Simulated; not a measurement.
# Charge state +1 of As_F in MgF2 (P4_2/mnm)

One charge state (+1) of a substitutional impurity in MgF2 (P4_2/mnm), run in a cell of 72 host atoms with 1 F taken out and 1 As put in.

Main program and level: unnamed code; plane-wave PAW DFT, PBEsol; relaxation and single points of a defect supercell at fixed charge in a uniform background.

### 1. The starting structure

The cell holds 72 atoms: 24 Mg, 47 F and 1 As. Cell: a = 9.279 Å, b = 9.279 Å, c = 9.191 Å, α = 90.0°, β = 90.0°, γ = 90.0°. It derives from MgF2 (space group P4_2/mnm). Nearest the centre at fractional (0.402, 0.598, 0.500): As28 at 0.00 Å, Mg25 at 1.99 Å, Mg62 at 2.00 Å, Mg68 at 2.00 Å, F48 at 2.58 Å, F35 at 2.82 Å, F9 at 2.82 Å, F29 at 2.82 Å. The cell carries charge +1.

Known beforehand: the electronic dielectric constant, (2.03, 2.03, 2.06), and the static one, (5.73, 5.73, 4.84), from a response run on this crystal (DFPT, PBEsol) at that run's own cell.

The cell's shortest repeat is 9.2 Å.

The run is spin-polarised, with the moment locked to 3 μB.

### 2. Relaxing the atoms, PBEsol

Each atom starts 0.05 Å or so off its site in a random direction: a symmetric start keeps its symmetry, and would miss off-centre moves and Jahn–Teller distortions. Forces are taken at one point at (¼, ¼, ¼). The cell holds 1 electron fewer than the neutral one, with a uniform background that keeps it neutral on the whole. The moment is locked at 3 μB to get this spin state; other moments, where tried, are runs of their own.

Contents of qp1_M3.relax/input.yaml:

```yaml
crystal:
  lattice:
    - [9.27873723, 0.0, 0.0]
    - [0.0, 9.27873723, 0.0]
    - [0.0, 0.0, 9.19092355]
  atoms:
    - { symbol: Mg, position: [0.25, 0.25, 0.16666667] }
    - { symbol: Mg, position: [0.0, 0.0, 0.0] }
    - { symbol: F, position: [0.34826869, 0.34826869, 0.0] }
    - { symbol: F, position: [0.40173131, 0.09826869, 0.16666667] }
    - { symbol: F, position: [0.15173131, 0.15173131, 0.0] }
    - { symbol: F, position: [0.09826869, 0.40173131, 0.16666667] }
    - { symbol: Mg, position: [0.25, 0.25, 0.5] }
    - { symbol: Mg, position: [0.0, 0.0, 0.33333333] }
    - { symbol: F, position: [0.34826869, 0.34826869, 0.33333333] }
    - { symbol: F, position: [0.40173131, 0.09826869, 0.5] }
    - { symbol: F, position: [0.15173131, 0.15173131, 0.33333333] }
    - { symbol: F, position: [0.09826869, 0.40173131, 0.5] }
    - { symbol: Mg, position: [0.25, 0.25, 0.83333333] }
    - { symbol: Mg, position: [0.0, 0.0, 0.66666667] }
    - { symbol: F, position: [0.34826869, 0.34826869, 0.66666667] }
    - { symbol: F, position: [0.40173131, 0.09826869, 0.83333333] }
    - { symbol: F, position: [0.15173131, 0.15173131, 0.66666667] }
    - { symbol: F, position: [0.09826869, 0.40173131, 0.83333333] }
    - { symbol: Mg, position: [0.25, 0.75, 0.16666667] }
    - { symbol: Mg, position: [0.0, 0.5, 0.0] }
    - { symbol: F, position: [0.34826869, 0.84826869, 0.0] }
    - { symbol: F, position: [0.40173131, 0.59826869, 0.16666667] }
    - { symbol: F, position: [0.15173131, 0.65173131, 0.0] }
    - { symbol: F, position: [0.09826869, 0.90173131, 0.16666667] }
    - { symbol: Mg, position: [0.25, 0.75, 0.5] }
    - { symbol: Mg, position: [0.0, 0.5, 0.33333333] }
    - { symbol: F, position: [0.34826869, 0.84826869, 0.33333333] }
    - { symbol: As, position: [0.40173131, 0.59826869, 0.5] }
    - { symbol: F, position: [0.15173131, 0.65173131, 0.33333333] }
    - { symbol: F, position: [0.09826869, 0.90173131, 0.5] }
    - { symbol: Mg, position: [0.25, 0.75, 0.83333333] }
    - { symbol: Mg, position: [0.0, 0.5, 0.66666667] }
    - { symbol: F, position: [0.34826869, 0.84826869, 0.66666667] }
    - { symbol: F, position: [0.40173131, 0.59826869, 0.83333333] }
    - { symbol: F, position: [0.15173131, 0.65173131, 0.66666667] }
    - { symbol: F, position: [0.09826869, 0.90173131, 0.83333333] }
    - { symbol: Mg, position: [0.75, 0.25, 0.16666667] }
    - { symbol: Mg, position: [0.5, 0.0, 0.0] }
    - { symbol: F, position: [0.84826869, 0.34826869, 0.0] }
    - { symbol: F, position: [0.90173131, 0.09826869, 0.16666667] }
    - { symbol: F, position: [0.65173131, 0.15173131, 0.0] }
    - { symbol: F, position: [0.59826869, 0.40173131, 0.16666667] }
    - { symbol: Mg, position: [0.75, 0.25, 0.5] }
    - { symbol: Mg, position: [0.5, 0.0, 0.33333333] }
    - { symbol: F, position: [0.84826869, 0.34826869, 0.33333333] }
    - { symbol: F, position: [0.90173131, 0.09826869, 0.5] }
    - { symbol: F, position: [0.65173131, 0.15173131, 0.33333333] }
    - { symbol: F, position: [0.59826869, 0.40173131, 0.5] }
    - { symbol: Mg, position: [0.75, 0.25, 0.83333333] }
    - { symbol: Mg, position: [0.5, 0.0, 0.66666667] }
    - { symbol: F, position: [0.84826869, 0.34826869, 0.66666667] }
    - { symbol: F, position: [0.90173131, 0.09826869, 0.83333333] }
    - { symbol: F, position: [0.65173131, 0.15173131, 0.66666667] }
    - { symbol: F, position: [0.59826869, 0.40173131, 0.83333333] }
    - { symbol: Mg, position: [0.75, 0.75, 0.16666667] }
    - { symbol: Mg, position: [0.5, 0.5, 0.0] }
    - { symbol: F, position: [0.84826869, 0.84826869, 0.0] }
    - { symbol: F, position: [0.90173131, 0.59826869, 0.16666667] }
    - { symbol: F, position: [0.65173131, 0.65173131, 0.0] }
    - { symbol: F, position: [0.59826869, 0.90173131, 0.16666667] }
    - { symbol: Mg, position: [0.75, 0.75, 0.5] }
    - { symbol: Mg, position: [0.5, 0.5, 0.33333333] }
    - { symbol: F, position: [0.84826869, 0.84826869, 0.33333333] }
    - { symbol: F, position: [0.90173131, 0.59826869, 0.5] }
    - { symbol: F, position: [0.65173131, 0.65173131, 0.33333333] }
    - { symbol: F, position: [0.59826869, 0.90173131, 0.5] }
    - { symbol: Mg, position: [0.75, 0.75, 0.83333333] }
    - { symbol: Mg, position: [0.5, 0.5, 0.66666667] }
    - { symbol: F, position: [0.84826869, 0.84826869, 0.66666667] }
    - { symbol: F, position: [0.90173131, 0.59826869, 0.83333333] }
    - { symbol: F, position: [0.65173131, 0.65173131, 0.66666667] }
    - { symbol: F, position: [0.59826869, 0.90173131, 0.83333333] }
  host:
    repeats: [2, 2, 3]
    atoms:
      - { symbol: Mg, position: [0.5, 0.5, 0.5] }
      - { symbol: Mg, position: [0.0, 0.0, 0.0] }
      - { symbol: F, position: [0.69653738, 0.69653738, 0.0] }
      - { symbol: F, position: [0.80346262, 0.19653738, 0.5] }
      - { symbol: F, position: [0.30346262, 0.30346262, 0.0] }
      - { symbol: F, position: [0.19653738, 0.80346262, 0.5] }
total_charge: 1
basis:
  ecutwfc: 420
  xc_grid: 2
hamiltonian:
  xc: pbesol
  pseudopotentials: { kind: paw, paw: { folder: soft_1 }, xc_functional: pbe }
kpoints:
  mp_grid: { grid: [1, 1, 1], shift: [0.25, 0.25, 0.25] }
magnetization:
  spin_polarized: true
  initial_magnetization: 3
  spin_locking: { lock_magnetization: hard }
scf:
  occupations: { method: fixed }
  max_iter: 80
output:
  forces: true
  charged_corrections:
    epsilon: [2.03, 2.03, 2.06]
    static_epsilon: [5.73, 5.73, 4.84]
    defect_position: [0.401731, 0.598269, 0.5]
relax:
  f_tol: 0.02
  max_steps: 80
  random_displacement: { amplitude: 0.05, seed: 1499 }
checkpoint:
  write: "../qp1_M3.relax.run"
  compress: false
  write_wavefunctions: true
  write_every: 100000
```

Run with:

```
$ dft run input.yaml --threads 4 --pin off --max-ram 15073MiB --backend cpu --events-out ev --progress --plain --runs-dir out
```

Numbers of over 12 decimals in the logs are rounded to 6 here.

The program printed:

```text
[... repeated set-up lines and file paths are left out, and long positions are rounded to six places ...]
Engine: dft, aarch64-unknown-linux-gnu
Pseudopotentials: kind: paw
Pseudopotential: Mg, paw, valence charge 10, recommended cutoff 420 eV (normal), soft_1/Mg.paw
Pseudopotential: F, paw, valence charge 7, recommended cutoff 420 eV (normal), soft_1/F.paw
Pseudopotential: As, paw, valence charge 15, recommended cutoff 420 eV (normal), soft_1/As.paw
Functional definition: PBEsol
  exchange = pbesol_x
  correlation = pbesol_c
Crystal: 72 atoms, lattice volume = 791.292 Å³
Basis set: ecut = 420 eV, 15483 PW (Γ), exchange–correlation on 128×128×128 points (8 copies of the dense FFT grid, shifted against one another)
Bands: 365, of which v1, the nominal top of the filled ones, is band 292 counted from 1 (291 counted from 0)
Symmetry: 1 space group operations
k-points: 1
Non-local potential: Mg, projectors of the file, l = 0: 3, l = 1: 2, l = 2: 1
Non-local potential: F, projectors of the file, l = 0: 2, l = 1: 2, l = 2: 1
Non-local potential: As, projectors of the file, l = 0: 2, l = 1: 2, l = 2: 3, l = 3: 1
PAW form: soft (Blöchl's): semilocal exchange-correlation on the pseudo side does not see the compensation charge
PAW frozen core: Mg, regenerated for the run's functional, and the local potential with it (the file was generated under x = pbe(κ = 0.804, μ = 0.219515), c = pbe(β = 0.066725))
PAW frozen core: F, regenerated for the run's functional, and the local potential with it (the file was generated under x = pbe(κ = 0.804, μ = 0.219515), c = pbe(β = 0.066725))
PAW frozen core: As, regenerated for the run's functional, and the local potential with it (the file was generated under x = pbe(κ = 0.804, μ = 0.219515), c = pbe(β = 0.066725))
PAW one-centre angular grid: Mg, 110 points (default); XC on 64 Gauss nodes
PAW one-centre angular grid: F, 110 points (default); XC on 64 Gauss nodes
PAW one-centre angular grid: As, 590 points (default); XC on 64 Gauss nodes
Initial density: superposition of atomic densities (chi_scale 0.1, normalization cell, long waves 6 % of neutral atoms scaled as one to the charged cell's electrons (reshape's long-wave potential 1.06 eV rms, cloud 1.98 Å wide))
Starting moments: Σ|m| = 3 μB on 72 of 72 sites
Initial wavefunctions: pseudopotential atomic-orbital guess
Functional: x = pbesol(κ = 0.804, μ = 0.123457), c = pbesol(β = 0.046)
SCF iter   1: F=—  HF=-88485.839805 eV  |F-HF|=—  |Δ(HF+E_count)|=         —  Δρ=7.88e-2 (↑6.24e-2 ↓7.88e-2)  dr2=1.86e2  dr2_m=2.60e0  M=3.000 μB ∫|m|=3.166 μB  β_m=0.30  ethr=3.10e-3  ⟨swp⟩=6.0  Hψ=2200  notcnv=0  defer=136
preconditioner: auto → Resta (q_TF=auto, 2.593 Å⁻¹)  ε∞=3.1  [insulator: Δε(μ)=0.043 eV  Ē_g=17.622 eV  n_scr=250 (ndim 8)  ℏωp=25.8 eV  f_vac=0.004  ε∞_Penn≈3.1]
spin=Collinear: Resta preconditioning applied to the charge; magnetization (m = ρ↑ − ρ↓) channel mixes plain (no charge-response kernel on spin).
SCF iter   2: F=—  HF=-88448.407911 eV  |F-HF|=—  |Δ(HF+E_count)|=    3.74e1  Δρ=4.54e-2 (↑3.58e-2 ↓4.54e-2)  dr2=6.16e1  dr2_m=8.74e-1  M=3.000 μB ∫|m|=3.174 μB  β_m=0.41  ethr=3.10e-3  ⟨swp⟩=2.5  Hψ=1326  notcnv=0  defer=142
SCF iter   3: F=—  HF=-88438.404745 eV  |F-HF|=—  |Δ(HF+E_count)|=    1.00e1  Δρ=2.81e-2 (↑1.99e-2 ↓2.81e-2)  dr2=1.25e1  dr2_m=8.91e-1  M=3.000 μB ∫|m|=3.330 μB  β_m=0.43  ethr=3.10e-3  ⟨swp⟩=3.0  Hψ=1329  notcnv=0  defer=142
SCF iter   4: F=—  HF=-88436.613463 eV  |F-HF|=—  |Δ(HF+E_count)|=    1.79e0  Δρ=1.44e-2 (↑1.03e-2 ↓1.44e-2)  dr2=4.01e0  dr2_m=3.41e-1  M=3.000 μB ∫|m|=3.256 μB  β_m=0.65  ethr=2.14e-3  ⟨swp⟩=2.0  Hψ=1179  notcnv=0  defer=141
SCF iter   5: F=—  HF=-88436.029707 eV  |F-HF|=—  |Δ(HF+E_count)|=   5.84e-1  Δρ=2.97e-3 (↑2.55e-3 ↓2.97e-3)  dr2=2.94e-1  dr2_m=2.29e-3  M=3.000 μB ∫|m|=3.137 μB  β_m=0.67  ethr=6.88e-4  ⟨swp⟩=3.0  Hψ=1043  notcnv=0  defer=142
SCF iter   6: F=—  HF=-88435.986091 eV  |F-HF|=—  |Δ(HF+E_count)|=   4.36e-2  Δρ=1.34e-3 (↑1.08e-3 ↓1.34e-3)  dr2=2.93e-2  dr2_m=1.46e-3  M=3.000 μB ∫|m|=3.103 μB  β_m=0.78  ethr=5.04e-5  ⟨swp⟩=3.0  Hψ=1084  notcnv=0  defer=143
SCF iter   7: F=—  HF=-88435.996754 eV  |F-HF|=—  |Δ(HF+E_count)|=   1.07e-2  Δρ=7.75e-4 (↑6.32e-4 ↓7.75e-4)  dr2=1.02e-2  dr2_m=2.16e-4  M=3.000 μB ∫|m|=3.098 μB  β_m=0.72  ethr=5.03e-6  ⟨swp⟩=3.0  Hψ=1089  notcnv=0  defer=143
SCF iter   8: F=—  HF=-88435.996643 eV  |F-HF|=—  |Δ(HF+E_count)|=   1.11e-4  Δρ=1.72e-4 (↑1.35e-4 ↓1.72e-4)  dr2=6.17e-4  dr2_m=2.16e-5  M=3.000 μB ∫|m|=3.097 μB  β_m=0.74  ethr=1.76e-6  ⟨swp⟩=3.0  Hψ=988  notcnv=0  defer=143
SCF iter   9: F=—  HF=-88435.998655 eV  |F-HF|=—  |Δ(HF+E_count)|=   2.01e-3  Δρ=6.72e-5 (↑5.60e-5 ↓6.72e-5)  dr2=1.01e-4  dr2_m=2.52e-6  M=3.000 μB ∫|m|=3.098 μB  β_m=0.78  ethr=1.06e-7  ⟨swp⟩=2.0  Hψ=1038  notcnv=0  defer=142
SCF iter  10: F=—  HF=-88435.998695 eV  |F-HF|=—  |Δ(HF+E_count)|=   3.95e-5  Δρ=3.09e-5 (↑3.03e-5 ↓3.09e-5)  dr2=1.76e-5  dr2_m=4.72e-7  M=3.000 μB ∫|m|=3.098 μB  β_m=0.74  ethr=1.73e-8  ⟨swp⟩=2.0  Hψ=1047  notcnv=0  defer=142
SCF iter  11: F=-88435.998696 eV  HF=-88435.998696 eV  |F-HF|=6.48e-8  |Δ(HF+E_count)|=   1.96e-6  Δρ=9.19e-6 (↑7.76e-6 ↓9.19e-6)  dr2=1.77e-6  dr2_m=1.16e-7  M=3.000 μB ∫|m|=3.098 μB  ethr=1.72e-9  ⟨swp⟩=4.0  Hψ=2000  notcnv=0
SCF 1 converged in 11 iterations: F = -88435.998696 eV  dr2 = 1.77e-6
  greatest PAW one-centre occupation: 1.000 electrons in one spin orbital (limit 2), on the Mg atom at site 61 (counted from 0), in its partial waves of l = 1
relax step   1: F+E_penalty+E_count = -88435.99869642 eV  Δ(F+E_penalty+E_count) = +0.000e0 eV  max|allowed force component| = 7.206e0 eV/Å  Δτ_max = 0.0000 Å  (11 SCF iters, dr2 threshold 1.00e-5 eV, accepted)
[... the SCF cycles and remarks between the steps are left out from here to the last step ...]
relax step   2: F+E_penalty+E_count = -88439.75406551 eV  Δ(F+E_penalty+E_count) = -3.755e0 eV  max|allowed force component| = 3.308e0 eV/Å  Δτ_max = 0.1948 Å  (6 SCF iters, dr2 threshold 1.00e-4 eV, accepted)
relax step   3: F+E_penalty+E_count = -88441.18671169 eV  Δ(F+E_penalty+E_count) = -1.433e0 eV  max|allowed force component| = 1.341e0 eV/Å  Δτ_max = 0.2000 Å  (6 SCF iters, dr2 threshold 1.00e-4 eV, accepted)
relax step   4: F+E_penalty+E_count = -88441.84059748 eV  Δ(F+E_penalty+E_count) = -6.539e-1 eV  max|allowed force component| = 3.897e-1 eV/Å  Δτ_max = 0.1675 Å  (6 SCF iters, dr2 threshold 1.00e-4 eV, accepted)
relax step   5: F+E_penalty+E_count = -88441.96957582 eV  Δ(F+E_penalty+E_count) = -1.290e-1 eV  max|allowed force component| = 1.671e-1 eV/Å  Δτ_max = 0.2000 Å  (7 SCF iters, dr2 threshold 1.28e-5 eV, accepted)
relax step   6: F+E_penalty+E_count = -88442.02723771 eV  Δ(F+E_penalty+E_count) = -5.766e-2 eV  max|allowed force component| = 2.853e-1 eV/Å  Δτ_max = 0.2000 Å  (8 SCF iters, dr2 threshold 2.36e-6 eV, accepted)
relax step   7: F+E_penalty+E_count = -88442.08041353 eV  Δ(F+E_penalty+E_count) = -5.318e-2 eV  max|allowed force component| = 2.499e-1 eV/Å  Δτ_max = 0.1217 Å  (6 SCF iters, dr2 threshold 1.50e-5 eV, accepted)
relax step   8: F+E_penalty+E_count = -88442.14874103 eV  Δ(F+E_penalty+E_count) = -6.833e-2 eV  max|allowed force component| = 9.943e-2 eV/Å  Δτ_max = 0.1924 Å  (6 SCF iters, dr2 threshold 4.79e-5 eV, accepted)
relax step   9: F+E_penalty+E_count = -88442.15326785 eV  Δ(F+E_penalty+E_count) = -4.527e-3 eV  max|allowed force component| = 1.279e-1 eV/Å  Δτ_max = 0.1341 Å  (7 SCF iters, dr2 threshold 1.57e-6 eV, accepted)
relax step  10: F+E_penalty+E_count = -88442.16414450 eV  Δ(F+E_penalty+E_count) = -1.088e-2 eV  max|allowed force component| = 2.543e-2 eV/Å  Δτ_max = 0.0604 Å  (6 SCF iters, dr2 threshold 2.59e-6 eV, accepted)
SCF iter   1: F=—  HF=-88442.163078 eV  |F-HF|=—  |Δ(HF+E_count)|=         —  Δρ=3.43e-4 (↑2.81e-4 ↓3.43e-4)  dr2=1.21e-3  dr2_m=1.15e-4  M=3.000 μB ∫|m|=3.066 μB  β_m=0.30  ethr=5.79e-6  ⟨swp⟩=5.0  Hψ=1298  notcnv=0  defer=142
SCF iter   2: F=—  HF=-88442.162967 eV  |F-HF|=—  |Δ(HF+E_count)|=   1.12e-4  Δρ=2.38e-4 (↑1.94e-4 ↓2.38e-4)  dr2=5.54e-4  dr2_m=5.93e-5  M=3.000 μB ∫|m|=3.066 μB  β_m=0.61  ethr=2.08e-7  ⟨swp⟩=2.0  Hψ=1319  notcnv=0  defer=141
SCF iter   3: F=—  HF=-88442.162918 eV  |F-HF|=—  |Δ(HF+E_count)|=   4.84e-5  Δρ=3.49e-5 (↑3.17e-5 ↓3.49e-5)  dr2=1.85e-5  dr2_m=1.37e-6  M=3.000 μB ∫|m|=3.066 μB  β_m=0.63  ethr=9.51e-8  ⟨swp⟩=2.0  Hψ=1176  notcnv=0  defer=140
SCF iter   4: F=—  HF=-88442.164729 eV  |F-HF|=—  |Δ(HF+E_count)|=   1.81e-3  Δρ=1.58e-5 (↑1.58e-5 ↓1.22e-5)  dr2=2.90e-6  dr2_m=1.14e-7  M=3.000 μB ∫|m|=3.066 μB  β_m=0.69  ethr=3.18e-9  ⟨swp⟩=2.0  Hψ=1126  notcnv=0  defer=139
SCF iter   5: F=—  HF=-88442.164729 eV  |F-HF|=—  |Δ(HF+E_count)|=   3.26e-7  Δρ=3.97e-6 (↑3.97e-6 ↓3.14e-6)  dr2=2.54e-7  dr2_m=7.17e-9  M=3.000 μB ∫|m|=3.066 μB  β_m=0.81  ethr=4.98e-10  ⟨swp⟩=2.0  Hψ=1118  notcnv=0  defer=139
SCF iter   6: F=-88442.164729 eV  HF=-88442.164729 eV  |F-HF|=1.60e-8  |Δ(HF+E_count)|=   4.57e-8  Δρ=1.30e-6 (↑1.30e-6 ↓1.27e-6)  dr2=3.42e-8  dr2_m=9.71e-11  M=3.000 μB ∫|m|=3.066 μB  ethr=1.72e-11  ⟨swp⟩=4.0  Hψ=2100  notcnv=0
SCF 11 converged in 6 iterations: F = -88442.164729 eV  dr2 = 3.42e-8
relax step  11: F+E_penalty+E_count = -88442.16472939 eV  Δ(F+E_penalty+E_count) = -5.849e-4 eV  max|allowed force component| = 1.162e-2 eV/Å  Δτ_max = 0.0105 Å  (6 SCF iters, accepted)
NSCF: frozen V_eff on 1 k-points
the band table was solved once a step of the walk had ended and its energy, with any forces and stress, was formed, with the checks that follow a solve (2970 applications of the Hamiltonian). They found nothing against the state; [...]
SCF converged after 6 iterations
Stability checked in part: among states of this total moment the steps that led to this state did not find it unstable. No probe was made; neither looks for a lower state of another moment (fixed_total_moment; see scf.lower_state_search)
Magnetization: 3.0000 μB (293.0000 up, 290.0000 down)
Absolute magnetization: 3.0484 μB (∫|ρ↑−ρ↓|, with the PAW one-centre terms)
Spin contamination: 0.0021 ħ² per cell (⟨S²⟩ above its minimum at these occupations)
Per-site moments (μB) at R_I (Å): [(0.000103807, 0.816457), (2.032682392487139e-5, 0.818560), (0.000323365, 0.820587), [... 69 left out ...]
Free energy (F): -88442.164729 eV
Harris-Foulkes:  -88442.164729 eV  (|F-HF|=1.60e-8)
Internal energy: -88442.164729 eV  (E = F + TS)
E sigma→0 (E₀):  -88442.164729 eV
Fermi energy:    5.287845 (↑ 5.287845, ↓ 2.421213) eV
--- Per-component energies (eV) ---
  E_band       = -9993.488206
  E_kinetic    = 11147.230132
  E_local      = -67264.492071  (includes V_loc(G=0)·N_el)
  E_nonlocal   = 8406.938475
  E_hartree    = 23898.838179
  E_xc         = -4297.190819
  E_vxc        = -5533.909763  (∫ρ·V_xc dr)
  E_paw        = -18244.373341  (= ΣΔE_a)
  E_vpaw       = -4546.965163  (= ΣTr[D̂ρ^β])
  E_aug_tail   = 0.028974  (compensation charges beyond the density's cutoff)
  E_ewald      = -42093.518191
  E_core_change = 4.373931  (= ΣΔE_core)
  E_smearing   = -0.000000  (= −TS)
  E_closure    = 0.000000  (closes the sum)
  E_deformation_potential = 13.130461  (in the stress; not in F)
  Σ components = -88442.164729   (vs F -88442.164729, Δ=0.00e0)
--- Forces (eV/Å), atoms counted from 1 ---
  atom   1  Mg    -0.00049979    -0.00054435     0.00039121
  atom   2  Mg    -0.00016703     0.00007371     0.00004237
  [... 12 atoms left out ...]
  atom  15  F      0.00195752     0.00033697     0.00117687
  [... 9 atoms left out ...]
  atom  25  Mg    -0.01161645     0.00436293     0.00009167
  [... 2 atoms left out ...]
  atom  28  As     0.00933107    -0.00870949     0.00008762
  atom  29  F     -0.00060683     0.00133139     0.00016034
  [... 3 atoms left out ...]
  atom  33  F      0.00017466     0.00052245     0.00187844
  [... 1 atom left out ...]
  atom  35  F     -0.00064650     0.00138167    -0.00026347
  [... 12 atoms left out ...]
  atom  48  F      0.00229515    -0.00185821    -0.00002963
  [... 13 atoms left out ...]
  atom  62  Mg    -0.00120426     0.00180619     0.00320400
  [... 5 atoms left out ...]
  atom  68  Mg    -0.00110396     0.00187963    -0.00311436
  [... 2 atoms left out ...]
  atom  71  F      0.00227430    -0.00144444     0.00162456
  [... 1 atom left out ...]
  max |Σ_I F_I| component: 8.30e-6 eV/Å
--- Charged-cell corrections in eV (Makov–Payne, q = +1.000 e, ε = [5.730, 5.730, 4.840]) ---
  F (periodic)     = -88442.164729  (uncorrected; the corrections below are reported, never added to it)
  E_corr1          = +0.406973  (monopole, q²α_M/2ε̄L, of the cell on which ε is isotropic)
  F Makov-Payne    = -88441.757757  (F + E_corr1; no measured alignment; for a localised charge, not one spread in a band: unchecked)
  no potential alignment in this run, which stands beside a crystal: run the host's input off dft write-host-input, and read the two finished runs by dft place-levels (neither reads a slab, a wire or a sheet, whose cell leaves a vacuum)
--- Band table (eV) ---
  k-point 0 ↑: bands = ["-68.3754", "-68.3264", "-68.3261", "-68.1933", [... 357 left out ...] "18.0417", "18.1081", "18.1483", "18.2049"]
  k-point 0 ↓: bands = ["-68.3601", "-68.3139", "-68.3136", "-68.1930", [... 357 left out ...] "18.0805", "18.1565", "18.1919", "18.2347"]
--- Relaxed structure (11 steps of the walk, 11 accepted, 0 SCFs on fresh bases) ---
  F+E_penalty+E_count = -88442.16472939 eV   max|allowed force component| = 1.162e-2 eV/Å
  atoms:
    - { symbol: Mg, position: [0.249204, 0.248434, 0.164500] }
    - { symbol: Mg, position: [0.003327, -0.004099, -0.000593] }
    [... 12 atoms left out ...]
    - { symbol: F, position: [0.350613, 0.346783, 0.666456] }
    [... 9 atoms left out ...]
    - { symbol: Mg, position: [0.198007, 0.767182, 0.499407] }
    [... 2 atoms left out ...]
    - { symbol: As, position: [0.447438, 0.670708, 0.499422] }
    - { symbol: F, position: [0.148149, 0.651093, 0.331380] }
    [... 3 atoms left out ...]
    - { symbol: F, position: [0.329181, 0.862976, 0.663453] }
    [... 1 atom left out ...]
    - { symbol: F, position: [0.148148, 0.651086, 0.667429] }
    [... 12 atoms left out ...]
    - { symbol: F, position: [0.594594, 0.393581, 0.499404] }
    [... 13 atoms left out ...]
    - { symbol: Mg, position: [0.518938, 0.471562, 0.314726] }
    [... 5 atoms left out ...]
    - { symbol: Mg, position: [0.518930, 0.471550, 0.684082] }
    [... 2 atoms left out ...]
    - { symbol: F, position: [0.669757, 0.634544, 0.668767] }
    [... 1 atom left out ...]
```

Elapsed: 5.5 min, on 4 threads of Arm Neoverse V1, shared host; peak memory 3.2 GiB.

(Continued in part 2 of 2.)

[Logs are printed without paths, hosts, clocks, repeated set-up lines and the standing remarks that a program may print on its own settings, such as how far it seeks lower states.]

[Hosts, paths, dates, database ids (printed as entryN), source tags and the programs' standing remarks are cut or masked in the printed files.]

[A defect's name tells the site on which it was built; relaxed atoms can leave that site.]

[For some hosts the program warned that the k-mesh of the response run may be too coarse for force constants and the static dielectric constant; such warnings are not shown here.]
